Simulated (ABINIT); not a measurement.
# AlP (F-43m): a self-consistent loop beyond G0W0, cycle by cycle

How far does self-consistency move the gap of AlP (F-43m)?

Program: ABINIT 10.8.3. Level of theory: PBE and many-body steps on it, plane waves. Results are calculated unless marked as measured.

### Step 1. Set-up

The structure is cubic, space group F-43m (No. 216). Conventional cell: a = 5.473 Å, b = 5.473 Å, c = 5.473 Å, α = 90.00°, β = 90.00°, γ = 90.00°. Nearest to Al lie 4 P at 2.37 Å. Nearest to P lie 4 Al at 2.37 Å. Farther neighbours are not listed.

Coordinates:

```cif
data_structure
_symmetry_space_group_name_H-M 'P 1'
_symmetry_Int_Tables_number 1
_cell_length_a 3.8700
_cell_length_b 3.8700
_cell_length_c 3.8700
_cell_angle_alpha 60.000
_cell_angle_beta 60.000
_cell_angle_gamma 60.000
_cell_volume 40.98
loop_
_atom_site_label
_atom_site_type_symbol
_atom_site_fract_x
_atom_site_fract_y
_atom_site_fract_z
_atom_site_occupancy
Al1 Al 0.00000 0.00000 0.00000 1
P2 P 0.75000 0.75000 0.75000 1
```

The cell and positions are those that the Materials Project relaxed with its own functionals (PBE, PBE+U or r2SCAN), kept fixed.

### Step 2. Empty states on the mesh, 4×4×4 mesh, 315 bands

This step: ABINIT 10.8.3; DFT, PBE, plane waves, norm-conserving pseudopotentials.

The sums over transitions need many empty states on a uniform mesh; this step solves for them.

run.abi

```
acell 3*1.0 Angstrom
rprim 
  -0.000000000000 2.736483713000 2.736483713000
  2.736483713000 -0.000000000000 2.736483713000
  2.736483713000 2.736483713000 -0.000000000000
ntypat 2
znucl 13 15
natom 2
typat 1 2
xred 
  0.000000000000 0.000000000000 0.000000000000
  0.750000000000 0.750000000000 0.750000000000
pp_dirpath "pseudos"
pseudos "Al.upf, P.upf"
ecut 18
ngkpt 4 4 4
nshiftk 1
shiftk 0 0 0
kptopt 1
chksymbreak 0
irdden 1
istwfk *1
nband 315
prtvol 0
optdriver 6
gwr_task "HDIAGO"
paral_kgb 0
occopt 1
indata_prefix "in"
outdata_prefix "out"
tmpdata_prefix "tmp"
```

Launch:

```bash
$ OMP_NUM_THREADS=1 mpirun -n 4 abinit run.abi > log
```

The program printed:

```text
.Version 10.8.3 of ABINIT. v10.8.2 released Aug 2026.

 Symmetries : space group F-4 3 m (#216); Bravais cF (face-center cubic)
[... echo of the input left out ...]
== DATASET  1 ==================================================================
-   mpi_nproc: 4, omp_nthreads: 1 (-1 if OMP is not activated)

--- !DatasetInfo
iteration_state: {dtset: 1, }
dimensions: {natom: 2, nkpt: 8, mband: 315, nsppol: 1, nspinor: 1, nspden: 1, mpw: 1036, }
cutoff_energies: {ecut:  18.0, pawecutdg:  -1.0, }
[...]
Indirect band gap semiconductor
 Fundamental gap:     1.587 (eV)
   VBM:     3.774 (eV) at k: [ 0.0000E+00,  0.0000E+00,  0.0000E+00]
   CBM:     5.362 (eV) at k: [ 5.0000E-01,  5.0000E-01,  0.0000E+00]
 Direct gap:         3.223 (eV) at k: [ 0.0000E+00,  0.0000E+00,  0.0000E+00]

== END DATASET(S) ==============================================================
================================================================================

 -outvars: echo values of variables after computation  --------
           etotal      0.0000000000E+00
            nband         315
             nkpt           8
          spgroup         216
 [... the other variables as echoed above ...]

 Calculation completed.
```

The job ended after 9.1 s (4 MPI ranks of Intel Xeon Platinum 8259CL at 2.50GHz (Skylake/Cascade Lake), shared host; peak memory 0.4 GiB).

This step gave:

```yaml
gap: 1.587 eV
k_of_the_valence_top: 0, 0, 0
k_of_the_conduction_bottom: 0.5, 0.5, 0
least_direct_gap: 3.223 eV
k_points_computed: 8
lowest_point_of_the_top_converged_band_above_the_valence_top: 203.1023 eV
```

On this mesh the gap is 1.587 eV.

The density comes from a self-consistent run that is not shown.

### Step 3. Screening, 4×4×4 mesh, 307 bands, screening to 261.2 eV

The RPA dielectric matrix is built and inverted for each q.

This step: RPA screening on PBE, plane waves, norm-conserving pseudopotentials.

Edit run.abi of step 2 so:

```diff
@@ -20,10 +20,11 @@
 chksymbreak 0
-irdden 1
 istwfk *1
-nband 315
-prtvol 0
-optdriver 6
-gwr_task "HDIAGO"
-paral_kgb 0
 occopt 1
+irdwfk 1
+optdriver 3
+nband 307
+ecuteps 9.6
+inclvkb 2
+awtr 1
+symchi 1
 indata_prefix "in"
```

The program printed:

```text
.Version 10.8.3 of ABINIT. v10.8.2 released Aug 2026.

 Symmetries : space group F-4 3 m (#216); Bravais cF (face-center cubic)
[... echo of the input left out ...]
== DATASET  1 ==================================================================
-   mpi_nproc: 4, omp_nthreads: 1 (-1 if OMP is not activated)

--- !DatasetInfo
iteration_state: {dtset: 1, }
dimensions: {natom: 2, nkpt: 8, mband: 307, nsppol: 1, nspinor: 1, nspden: 1, mpw: 1036, }
cutoff_energies: {ecut:  18.0, pawecutdg:  -1.0, }
electrons: {nelect:   8.00000000E+00, charge:   0.00000000E+00, occopt:   1.00000000E+00, tsmear:   1.00000000E-02, }

 SCREENING: Calculation of the susceptibility and dielectric matrices

 Based on a program developped by R.W. Godby, V. Olevano, G. Onida, and L. Reining.
 Incorporated in ABINIT by V. Olevano, G.-M. Rignanese, and M. Torrent.
.Using double precision arithmetic ; gwpc =  8

[... cell and pseudopotentials left out ...]
--------------------------------------------------------------------------------

 ==== K-mesh for the wavefunctions ====
 Number of points in the irreducible wedge :     8
[... list of points left out ...]
 Together with 24 symmetry operations and time-reversal symmetry
 yields    64 points in the full Brillouin Zone.

 ==== Q-mesh for the screening function ====
 Number of points in the irreducible wedge :     8
[... list of points left out ...]
 Together with 24 symmetry operations and time-reversal symmetry
 yields    64 points in the full Brillouin Zone.

 setmesh: FFT mesh size selected  =    25x   25x   25
          total number of points  =        15625

 vcoul_init : cutoff-mode = AUXILIARY_FUNCTION
 q-points for optical limit:   1
     1)      0.000010    0.000020    0.000030

- screening: taking advantage of time-reversal symmetry
- Maximum band index for partially occupied states nbvw = 4
- Remaining bands to be divided among processors   nbcw = 303
- Number of bands treated by each node ~75

 Number of electrons calculated from density =    8.0000; Expected =    8.0000
 average of density, n =  0.028926
 r_s =    2.0209
 omega_plasma =   16.4058 [eV]

 calculating chi0 at frequencies [eV] :
  1    0.000000E+00    0.000000E+00
  2    0.000000E+00    1.640582E+01

--------------------------------------------------------------------------------
  q-point number  1        q = ( 0.000000, 0.000000, 0.000000) [r.l.u.]
--------------------------------------------------------------------------------
[... chi0 elements left out ...]
 For q-point:  0.000010 0.000020 0.000030
  dielectric constant =  10.7345
  dielectric constant without local fields =  12.2239

  Average fulfillment of the sum rule on Im[epsilon] for q-point    1 :     94.76  [%]
[... wings left out ...]
  q-point number  2        q = ( 0.250000, 0.000000, 0.000000) [r.l.u.]
--------------------------------------------------------------------------------
[... chi0 elements left out ...]
  Average fulfillment of the sum rule on Im[epsilon] for q-point    2 :     95.00  [%]

 [... 6 further q-points ...]
```

The job ended after 84 s (4 MPI ranks; peak memory 1 GiB; 5.6 min of CPU time).

Numbers from this step:

| Item | Value |
| --- | --- |
| ε∞ with local fields, on this mesh, along the program's q direction | 10.73 |
| the same without local fields | 12.22 |
| plasma frequency | 16.41 eV |
| plane waves in the screening matrix | 411 |

Local fields lower ε∞ by 12 %. On a Γ-centred mesh this coarse the value itself is usually too large, while a short band sum pulls it down.

### Step 4. G0W0

The self-energy is evaluated for the states that the input lists, and the levels follow from it, in one-shot runs by the linearised quasiparticle equation.

This step: G0W0 on PBE, plane waves, norm-conserving pseudopotentials.

Edit run.abi of step 3 so:

```diff
@@ -23,8 +23,17 @@
 irdwfk 1
-optdriver 3
+optdriver 4
 nband 307
+gwcalctyp 0
+ecutsigx 18
+symsigma 1
+nkptgw 2
+kptgw 
+  0.0000000000 0.0000000000 0.0000000000
+  0.5000000000 0.5000000000 0.0000000000
+bdgw 
+  2 8
+  3 6
 ecuteps 9.6
-inclvkb 2
-awtr 1
-symchi 1
+irdscr 1
+ppmodel 1
 indata_prefix "in"
```

The program printed:

```text
.Version 10.8.3 of ABINIT. v10.8.2 released Aug 2026.

 Symmetries : space group F-4 3 m (#216); Bravais cF (face-center cubic)
[... echo of the input left out ...]
== DATASET  1 ==================================================================
-   mpi_nproc: 4, omp_nthreads: 1 (-1 if OMP is not activated)

--- !DatasetInfo
iteration_state: {dtset: 1, }
dimensions: {natom: 2, nkpt: 8, mband: 307, nsppol: 1, nspinor: 1, nspden: 1, mpw: 1036, }
cutoff_energies: {ecut:  18.0, pawecutdg:  -1.0, }
electrons: {nelect:   8.00000000E+00, charge:   0.00000000E+00, occopt:   1.00000000E+00, tsmear:   1.00000000E-02, }

 SIGMA: Calculation of the GW corrections

 Based on a program developped by R.W. Godby, V. Olevano, G. Onida, and L. Reining.
 Incorporated in ABINIT by V. Olevano, G.-M. Rignanese, and M. Torrent.
.Using double precision arithmetic ; gwpc =  8

[... cell and pseudopotentials left out ...]
--------------------------------------------------------------------------------

 ==== K-mesh for the wavefunctions ====
 Number of points in the irreducible wedge :     8
[... list of points left out ...]
 Together with 24 symmetry operations and time-reversal symmetry
 yields    64 points in the full Brillouin Zone.

 ==== Q-mesh for screening function ====
 Number of points in the irreducible wedge :     8
[... list of points left out ...]
 Together with 24 symmetry operations and time-reversal symmetry
 yields    64 points in the full Brillouin Zone.

 vcoul_init : cutoff-mode = AUXILIARY_FUNCTION
 q-points for optical limit:   1
     1)      0.000010    0.000020    0.000030
 setmesh: FFT mesh size selected  =    27x   27x   27
          total number of points  =        19683

 Number of electrons calculated from density =    8.0000; Expected =    8.0000
 average of density, n =  0.028926
 r_s =    2.0209
 omega_plasma =   16.4058 [eV]

 === KS Band Gaps ===
  >>>> For spin  1
   Minimum direct gap =   3.2230 [eV], located at k-point      :   0.0000  0.0000  0.0000
   Fundamental gap    =   1.5875 [eV], Top of valence bands at :   0.0000  0.0000  0.0000
                                       Bottom of conduction at :   0.5000  0.5000  0.0000
 SIGMA fundamental parameters:
 PLASMON POLE MODEL  1
 number of plane-waves for SigmaX                  965
 number of plane-waves for SigmaC and W            411
 number of plane-waves for wavefunctions           965
 number of bands                                   307
 number of independent spin polarizations            1
 number of spinorial components                      1
 number of k-points in IBZ                           8
 number of q-points in IBZ                           8
 number of symmetry operations                      24
 number of k-points in BZ                           64
 number of q-points in BZ                           64
 number of frequencies for dSigma/dE                 9
 frequency step for dSigma/dE [eV]                0.25
 number of omega for Sigma on real axis              0
 max omega for Sigma on real axis  [eV]           0.00
 zcut for avoiding poles [eV]                     0.10

 EPSILON^-1 parameters (SCR file):
 dimension of the eps^-1 matrix on file            411
 dimension of the eps^-1 matrix used               411
 number of plane-waves for wavefunctions           965
 number of bands                                   307
 number of q-points in IBZ                           8
 number of frequencies                               2
 number of real frequencies                          1
 number of imag frequencies                          1

 matrix elements of self-energy operator (all in [eV])

 Perturbative Calculation

--- !SelfEnergy_ee
iteration_state: {dtset: 1, }
kpoint     : [   0.000,    0.000,    0.000, ]
spin       : 1
KS_gap     :    3.223
QP_gap     :    4.130
Delta_QP_KS:    0.907
data: !SigmaeeData |
     Band     E0 <VxcDFT>   SigX SigC(E0)      Z dSigC/dE  Sig(E)    E-E0       E
        2   3.774 -11.888 -14.159   1.208   0.765  -0.308 -12.700  -0.812   2.962
        3   3.774 -11.888 -14.159   1.208   0.765  -0.308 -12.700  -0.812   2.962
        4   3.774 -11.888 -14.159   1.208   0.765  -0.308 -12.700  -0.812   2.962
        5   6.997 -10.045  -5.478  -4.445   0.778  -0.285  -9.951   0.095   7.092
        6   8.322  -9.511  -4.889  -4.402   0.776  -0.288  -9.340   0.171   8.493
        7   8.322  -9.511  -4.889  -4.402   0.776  -0.288  -9.340   0.171   8.493
        8   8.322  -9.511  -4.889  -4.402   0.776  -0.288  -9.340   0.171   8.493

--- !SelfEnergy_ee
iteration_state: {dtset: 1, }
kpoint     : [   0.500,    0.500,    0.000, ]
spin       : 1
KS_gap     :    3.678
QP_gap     :    4.581
Delta_QP_KS:    0.903
data: !SigmaeeData |
     Band     E0 <VxcDFT>   SigX SigC(E0)      Z dSigC/dE  Sig(E)    E-E0       E
        3   1.684 -10.947 -14.037   1.902   0.755  -0.325 -11.844  -0.896   0.787
        4   1.684 -10.947 -14.037   1.902   0.755  -0.325 -11.844  -0.896   0.787
        5   5.362  -8.245  -4.458  -3.778   0.794  -0.259  -8.238   0.007   5.369
        6   6.246  -8.972  -4.931  -3.881   0.790  -0.266  -8.846   0.126   6.372

== END DATASET(S) ==============================================================
================================================================================

 -outvars: echo values of variables after computation  --------
           etotal      0.0000000000E+00
            nband         307
             nkpt           8
          spgroup         216
 [... the other variables as echoed above ...]

 Calculation completed.
```

Run time: 1.8 min. Hardware: 4 MPI ranks; peak memory 1.3 GiB; 7.3 min of CPU time.

This step gave:

```yaml
g0w0_gap_on_the_points_computed: 2.407 eV
starting_gap_on_the_mesh: 1.587 eV
k_of_the_valence_top: 0, 0, 0
k_of_the_conduction_bottom: 0.5, 0.5, 0
z_at_the_valence_top: 0.765
z_at_the_conduction_bottom: 0.794
least_direct_g0w0_gap_on_the_computed_points: 4.130 eV
```

The gap on the mesh goes from 1.59 eV to 2.41 eV, a correction of +0.82 eV.

### Step 5. evGW0, cycle 1

This step: evGW0 on PBE, plane waves, norm-conserving pseudopotentials.

Edit run.abi of step 4 so:

```diff
@@ -25,12 +25,24 @@
 nband 307
-gwcalctyp 0
+gwcalctyp 10
 ecutsigx 18
 symsigma 1
-nkptgw 2
+nkptgw 8
 kptgw 
   0.0000000000 0.0000000000 0.0000000000
+  0.2500000000 0.0000000000 0.0000000000
+  0.5000000000 0.0000000000 0.0000000000
+  0.2500000000 0.2500000000 0.0000000000
+  0.5000000000 0.2500000000 0.0000000000
+  -0.2500000000 0.2500000000 0.0000000000
   0.5000000000 0.5000000000 0.0000000000
+  -0.2500000000 0.5000000000 0.2500000000
 bdgw 
-  2 8
-  3 6
+  1 8
+  1 8
+  1 8
+  1 8
+  1 8
+  1 8
+  1 8
+  1 8
 ecuteps 9.6
```

The program printed:

```text
.Version 10.8.3 of ABINIT. v10.8.2 released Aug 2026.

 Symmetries : space group F-4 3 m (#216); Bravais cF (face-center cubic)
[... echo of the input left out ...]
== DATASET  1 ==================================================================
-   mpi_nproc: 4, omp_nthreads: 1 (-1 if OMP is not activated)

--- !DatasetInfo
iteration_state: {dtset: 1, }
dimensions: {natom: 2, nkpt: 8, mband: 307, nsppol: 1, nspinor: 1, nspden: 1, mpw: 1036, }
cutoff_energies: {ecut:  18.0, pawecutdg:  -1.0, }
electrons: {nelect:   8.00000000E+00, charge:   0.00000000E+00, occopt:   1.00000000E+00, tsmear:   1.00000000E-02, }

 SIGMA: Calculation of the GW corrections

 Based on a program developped by R.W. Godby, V. Olevano, G. Onida, and L. Reining.
 Incorporated in ABINIT by V. Olevano, G.-M. Rignanese, and M. Torrent.
.Using double precision arithmetic ; gwpc =  8

[... cell and pseudopotentials left out ...]
--------------------------------------------------------------------------------

 ==== K-mesh for the wavefunctions ====
 Number of points in the irreducible wedge :     8
[... list of points left out ...]
 Together with 24 symmetry operations and time-reversal symmetry
 yields    64 points in the full Brillouin Zone.

 ==== Q-mesh for screening function ====
 Number of points in the irreducible wedge :     8
[... list of points left out ...]
 Together with 24 symmetry operations and time-reversal symmetry
 yields    64 points in the full Brillouin Zone.

 vcoul_init : cutoff-mode = AUXILIARY_FUNCTION
 q-points for optical limit:   1
     1)      0.000010    0.000020    0.000030
 setmesh: FFT mesh size selected  =    27x   27x   27
          total number of points  =        19683

 Number of electrons calculated from density =    8.0000; Expected =    8.0000
[...]
QP_gap     :    4.581
Delta_QP_KS:    0.903
data: !SigmaeeData |
     Band     E_DFT   <VxcDFT>   E(N-1)  <Hhartree>   SigX  SigC[E(N-1)]    Z     dSigC/dE  Sig[E(N)]  DeltaE  E(N)_pert E(N)_diago
[...]
--- !SelfEnergy_ee
iteration_state: {dtset: 1, }
kpoint     : [  -0.250,    0.500,    0.250, ]
spin       : 1
KS_gap     :    7.113
QP_gap     :    8.001
Delta_QP_KS:    0.888
data: !SigmaeeData |
     Band     E_DFT   <VxcDFT>   E(N-1)  <Hhartree>   SigX  SigC[E(N-1)]    Z     dSigC/dE  Sig[E(N)]  DeltaE  E(N)_pert E(N)_diago
[...]
7     9.916    -9.286     9.916    19.202    -4.532    -4.587     0.778    -0.286    -9.156     0.130    10.046    10.083
        8    10.120    -9.133    10.120    19.253    -3.924    -5.061     0.763    -0.311    -9.020     0.113    10.233    10.268

 New Fermi energy :        1.485125E-01 Ha ,    4.041232E+00 eV
 New Exchange energy :    -2.222783E+00 Ha ,   -6.048501E+01 eV

 === QP Band Gaps ===
  >>>> For spin  1
   Minimum direct gap =   4.4071 [eV], located at k-point      :   0.0000  0.0000  0.0000
   Fundamental gap    =   2.6583 [eV], Top of valence bands at :   0.0000  0.0000  0.0000
                                       Bottom of conduction at :   0.5000  0.5000  0.0000

 writing QP data on file : out_QPS

 Convergence of QP corrections
 >>>>> For spin  1 <<<<<
.  kptgw no:  1; Maximum DeltaE = (  -0.812   0.000) for band index:  4
.  kptgw no:  2; Maximum DeltaE = (  -0.851  -0.000) for band index:  2
.  kptgw no:  3; Maximum DeltaE = (  -0.938   0.000) for band index:  2
[...]
.  kptgw no:  7; Maximum DeltaE = (  -0.896   0.000) for band index:  3
.  kptgw no:  8; Maximum DeltaE = (  -0.894  -0.000) for band index:  3

== END DATASET(S) ==============================================================
================================================================================

 -outvars: echo values of variables after computation  --------
           etotal      0.0000000000E+00
            nband         307
             nkpt           8
          spgroup         216
 [... the other variables as echoed above ...]

 Calculation completed.
```

Wall time 19 min (4 MPI ranks); peak memory 1.4 GiB; 76 min of CPU time.

This step gave:

| Quantity | Value |
| --- | --- |
| quasiparticle gap on the mesh | 2.658 eV |
| gap of the density functional on the mesh | 1.587 eV |
| k of the valence top | 0, 0, 0 |
| k of the conduction bottom | 0.5, 0.5, 0 |
| Z at the valence top | 0.765 |
| Z at the conduction bottom | 0.794 |
| least direct quasiparticle gap on the computed points | 4.407 eV |

Against G0W0 in ABINIT (4×4×4 mesh, 307 bands, screening to 261.2 eV, Godby-Needs plasmon pole), the gap moves by +0.251 eV. This first cycle still uses the starting levels; it takes the full correction, at all points of the mesh, and its linearised value is 2.407 eV.

### Step 6. evGW0, cycle 2

The corrected levels of the last cycle go back in.

Edit run.abi of step 5 so:

```diff
@@ -50,2 +50,3 @@
 ppmodel 1
+irdqps 1
 indata_prefix "in"
```

The program printed:

```text
.Version 10.8.3 of ABINIT. v10.8.2 released Aug 2026.

 Symmetries : space group F-4 3 m (#216); Bravais cF (face-center cubic)
[... echo of the input left out ...]
== DATASET  1 ==================================================================
-   mpi_nproc: 4, omp_nthreads: 1 (-1 if OMP is not activated)

--- !DatasetInfo
iteration_state: {dtset: 1, }
dimensions: {natom: 2, nkpt: 8, mband: 307, nsppol: 1, nspinor: 1, nspden: 1, mpw: 1036, }
cutoff_energies: {ecut:  18.0, pawecutdg:  -1.0, }
[...]
.  kptgw no:  3; Maximum DeltaE = (  -0.231   0.003) for band index:  1
[...]
.  kptgw no:  7; Maximum DeltaE = (   0.082  -0.000) for band index:  3
.  kptgw no:  8; Maximum DeltaE = (  -0.087   0.010) for band index:  1

== END DATASET(S) ==============================================================
================================================================================

 -outvars: echo values of variables after computation  --------
           etotal      0.0000000000E+00
            nband         307
             nkpt           8
          spgroup         216
 [... the other variables as echoed above ...]

 Calculation completed.
```

The job ended after 19 min (4 MPI ranks; peak memory 1.4 GiB).

Numbers from this step:

- quasiparticle gap on the mesh: 2.533 eV
- gap of the density functional on the mesh: 1.587 eV
- k of the valence top: 0, 0, 0
- k of the conduction bottom: 0.5, 0.5, 0
- least direct quasiparticle gap on the computed points: 4.266 eV

Against the cycle before, the gap moves by −0.125 eV.

(Continued in part 2 of 2.)

[Paths, hosts, dates, memory and timing lines, banners, echoed tables and standing remarks are left out of the program output.]

[Logs are printed without paths, hosts, clocks, repeated set-up lines and the standing remarks that a program may print on its own settings, such as how far it seeks lower states.]

[Runs of the session that timed out or met a known fault of the program may be left out.]

[Hosts, paths, dates, database ids (printed as entryN), source tags and the programs' standing remarks are cut or masked in the printed files.]

[G0W0 gaps are taken among the corrected bands and points alone; a level outside them can change the order at an edge.]

[Where the unnamed code stands beside ABINIT at settings called matched, ABINIT's density can come from a denser mesh and the files from another edition; pairs whose starting gaps differed by over 0.03 eV were left out, so agreement reads better than it is.]
